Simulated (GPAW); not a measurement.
# Derivative discontinuity of the GLLB-SC gap in hexagonal silicon

## What is wanted

Silicon with space group P6₃/mmc and four atoms in the cell is the hexagonal-diamond polytype, a metastable relative of the ordinary cubic crystal, with an indirect gap. A device model needs its fundamental gap: the cost of taking an electron out of the valence band and putting one into the conduction band far away. The Kohn-Sham gap is only part of that cost. When an electron is added, the exact Kohn-Sham potential jumps by a constant, the derivative discontinuity.

The GLLB-SC potential supplies a model of this jump at little extra cost. The question is how large the jump is here, and whether its size can be understood without the orbitals.

## The model

GLLB writes the response part of the exchange potential as a sum over filled states,

v_resp(r) = Σᵢ K √(εᵣ − εᵢ) |ψᵢ(r)|²/n(r),

with the reference level εᵣ at the valence top. The constant K is fixed on the uniform electron gas, where, in atomic units, v_resp = k_F/2π. Averaging the root over the Fermi sphere gives

⟨√(ε_F − ε)⟩ = 3πk_F/(16√2), hence K = 8√2/(3π²).

Carrying this K over to a crystal is the first approximation.

An added electron moves εᵣ to the conduction bottom, higher by the Kohn-Sham gap E_g. With the orbitals held fixed, a filled level at depth dᵢ below the valence top contributes to a jump

Δv(r) = Σᵢ K [√(E_g + dᵢ) − √dᵢ] |ψᵢ(r)|²/n(r).

The discontinuity Δₓ is the expectation value of this jump in the lowest empty state. Each filled state thereby acquires a weight, and the weights add up to one.

Two further approximations remove the orbitals. All outer valence states get equal weight, and their depths are spread as in a free-electron band of width W, with density of states g(d) ∝ √(W − d). Placing all the weight at d = 0 instead gives an upper bound, K√E_g.

| quantity | symbol | value | unit | origin |
| --- | --- | --- | --- | --- |
| volume of the cell | V | 80.5 | Å³ | from the cell |
| valence electrons in the cell: 4 Si × 4 | N | 16 | – | counted from the periodic table |
| origin of the cell | cell | relaxed in the database | – | structure |
| k-point mesh of the calculation | k | 6×6×4 | – | setting of the run |
| Kohn-Sham gap of the GLLB-SC potential on the mesh | E_g^KS | 0.5545 | eV | computed [1] |
| gap with LDA along the band path (indirect) | E_g^0 | 0.3111 | eV | computed [2] |

[1] Computed: GPAW 26.7.0, DFT, GLLB-SC with its derivative discontinuity, plane waves, PAW.

[2] Computed: GPAW 26.7.0, DFT, LDA, plane waves, PAW.

Constants: ħ^2/2m_0 = 3.81 eV Å²; e^2/4πε_0 = 14.4 eV Å; E_h = 27.211 eV.

The gap that enters is the one found on the k-point mesh. If a band edge falls between mesh points, this gap is larger than the true gap of the same potential. Along the LDA band path the valence top lies at Γ and the conduction bottom at M. A 6×6×4 mesh that contains Γ also contains M, so on such a mesh this error is absent if GLLB-SC has its band edges at the same two points. The table does not say whether the mesh contains Γ. The LDA gap is not used in the working.

## The working

The valence-electron density is

n = N/V = 16/80.50 Å³ = 0.1988 Å⁻³.

It sets the free-electron plasma energy, a second energy scale of the same electron gas that does not enter Δₓ:

ħω_p = √(8πn · e²/4πε₀ · ħ²/2m₀) = √(4.996 × 14.400 × 3.8100) eV = 16.56 eV.

For energies in eV, K takes up the root of the Hartree energy:

K = 8√2/(3π²) × √27.211 = 8√2/(3π²) × 5.216 = 1.993 eV^(1/2).

The width of the free-electron band is

W = (ħ²/2m₀)(3π²n)^(2/3) = 3.8100 × 5.886^(2/3) = 12.4 eV.

The bound follows at once:

Δ_max = K√E_g = 1.993 × √0.5545 = 1.48 eV.

For the estimate itself, the band is cut into six slices of depth. A slice from aW to bW holds the share (1 − a)^(3/2) − (1 − b)^(3/2) of the states, and the jump is taken at its middle. In the first slice, for example, the middle lies at 0.02 W = 0.248 eV, and

√(0.5545 + 0.248) − √0.248 = 0.398 eV^(1/2).

valence band cut into six slices of depth: share of the states, (1 − a)^{3/2} − (1 − b)^{3/2} for a slice from aW to bW, and the jump at its middle (from W and E_g):

| slice (a to b) | depth d (eV) | share | √(E_g + d) − √d | product |
| --- | --- | --- | --- | --- |
| 0 to 0.04 | 0.248 | 0.0594 | 0.398 | 0.0236 |
| 0.04 to 0.12 | 0.992 | 0.115 | 0.248 | 0.0285 |
| 0.12 to 0.25 | 2.29 | 0.176 | 0.173 | 0.0305 |
| 0.25 to 0.45 | 4.34 | 0.242 | 0.129 | 0.0312 |
| 0.45 to 0.7 | 7.13 | 0.244 | 0.102 | 0.0248 |
| 0.7 to 1 | 10.5 | 0.164 | 0.0843 | 0.0139 |

The last column adds up to 0.152 eV^(1/2), a half unit in the third figure being dropped. The discontinuity is then

Δₓ = 1.993 × 0.152 = 0.303 eV,

and the estimated fundamental gap is

E_g + Δₓ = 0.5545 + 0.303 = 0.8575 eV.

The ratio of the discontinuity to the Kohn-Sham gap is

Δₓ/E_g = 0.303/0.5545 = 0.546.

The estimate lies far below the bound because most valence electrons sit much deeper than E_g. The bracket can be rewritten as

√(E_g + d) − √d = E_g/[√(E_g + d) + √d],

which is nearly proportional to E_g when d is large. A mesh gap that is a tenth too large therefore makes Δₓ too large by somewhat less than a tenth.

| step | symbol | value | unit |
| --- | --- | --- | --- |
| valence-electron density | n | 0.1988 | 1/Å³ |
| free-electron plasma energy | ħω_p | 16.56 | eV |
| constant in eV^(1/2) | K | 1.993 | eV^(1/2) |
| free-electron width of the valence band | W | 12.4 | eV |
| bound | Δ^max | 1.48 | eV |
| sum of the products | Σ | 0.152 | eV^(1/2) |
| derivative discontinuity | Δ_x | 0.303 | eV |
| fundamental gap | E_g^QP | 0.8575 | eV |
| ratio to the Kohn-Sham gap | Δ_x/E_g^KS | 0.546 | – |

## The answer and its doubt

| quantity | by hand | reference | unit | hand value less reference |
| --- | --- | --- | --- | --- |
| discontinuity, against the program's value from the true orbitals | 0.303 | 0.254 (a) | eV | +0.0490 (+19.3 %) |
| gap, against the program's sum | 0.8575 | 0.8085 (a) | eV | +0.049 (+6.1 %) |

(a) Full calculation, as in [1].

The free-electron estimate puts the discontinuity at about 0.30 eV; the program, using the true orbitals, gives 0.254 eV. GLLB-SC thus adds roughly a quarter of an electronvolt, close to half its Kohn-Sham gap. The program's value is the better one for the discontinuity of this potential, and the estimate shows that the model gives a jump of roughly this size even with crude weights and depths. Which total lies closer to the fundamental gap that a device model needs is not decided here.

The reference is a calculation with the same potential, not a measurement. It tests the weights and depths assumed here, but not K or the GLLB model itself. The closer agreement of the total gap is no separate success: both totals contain the same Kohn-Sham gap, and the miss in eV is unchanged.

A better-founded number for the material needs a method that does not rest on the GLLB model, such as G₀W₀; a change of mesh alone cannot test that model. G₀W₀ calculations were run for this crystal but are left out here. A test against nature would need photoemission and inverse photoemission on a hexagonal sample. Such a comparison would also bring in zero-point motion and spin-orbit coupling, and an optical gap would be lowered further by the binding of the exciton. These effects are absent from both the hand value and the program's value, so they cannot explain the difference between the two.

The estimate would have to fall by about 16 per cent to meet the program's value. The slicing is not to blame: the jump curves upward towards small d, so the midpoint rule comes out low, by roughly 2 per cent, and finer slices would widen the miss slightly.

A likely cause is the shape of the band near its top. A free-electron band has its highest density of states there, whereas in a semiconductor the density of states starts from zero at the band edge. The model therefore puts too many electrons where the jump is greatest. If the states of the first slice lay at the depth of the third, their jump would drop from 0.398 to 0.173 eV^(1/2), and the whole sum would fall by nearly a tenth. A shift of that size would remove about half of the excess. The depth is chosen for illustration, however, and not taken from a computed density of states, so the true share of this cause remains open.

The equal weights also leave out the core levels. Close to the nuclei these dominate the density, and they lie so deep that their jump is almost nil. Whatever weight they take from the valence states lowers Δₓ nearly in proportion. The sign is thus argued; that the core takes enough weight, several per cent, to supply most of the remainder is a conjecture.

Wall times in the study that this comes from, which may hold more runs than are used here (GPAW, Si, 4 atoms, cutoff 450 eV), all on 4 MPI ranks of Arm Neoverse V2, shared host:

| run | level | k-mesh | bands | screening cutoff | frequencies | wall time |
| --- | --- | --- | --- | --- | --- | --- |
| SCF | LDA | 6×6×4 | – | – | – | 4.2 s |
| bands | LDA | – | – | – | – | 6.8 s |
| states at fixed density | LDA | 3×3×2 | 527 | – | – | 13 s |
| G0W0 | LDA | 3×3×2 | 84 | 60 eV | plasmon pole | 5.9 s |
| G0W0 | LDA | 3×3×2 | 240 | 120 eV | plasmon pole | 23 s |
| SCF | GLLB-SC | 6×6×4 | – | – | – | 10 s |
| G0W0 | LDA | 3×3×2 | – | 200 eV | plasmon pole | 5.1 min |
| G0W0 | LDA | 3×3×2 | 240 | 120 eV | full frequency | 1.8 min |
| states at fixed density | LDA | 6×6×4 | 94 | – | – | 22 s |
| G0W0 | LDA | 6×6×4 | 84 | 60 eV | plasmon pole | 55 s |

Each time is that of one step. Some steps read the files of earlier runs, which need not all be listed here.

[Starting structures of one or more of these runs were taken from the Materials Project.]
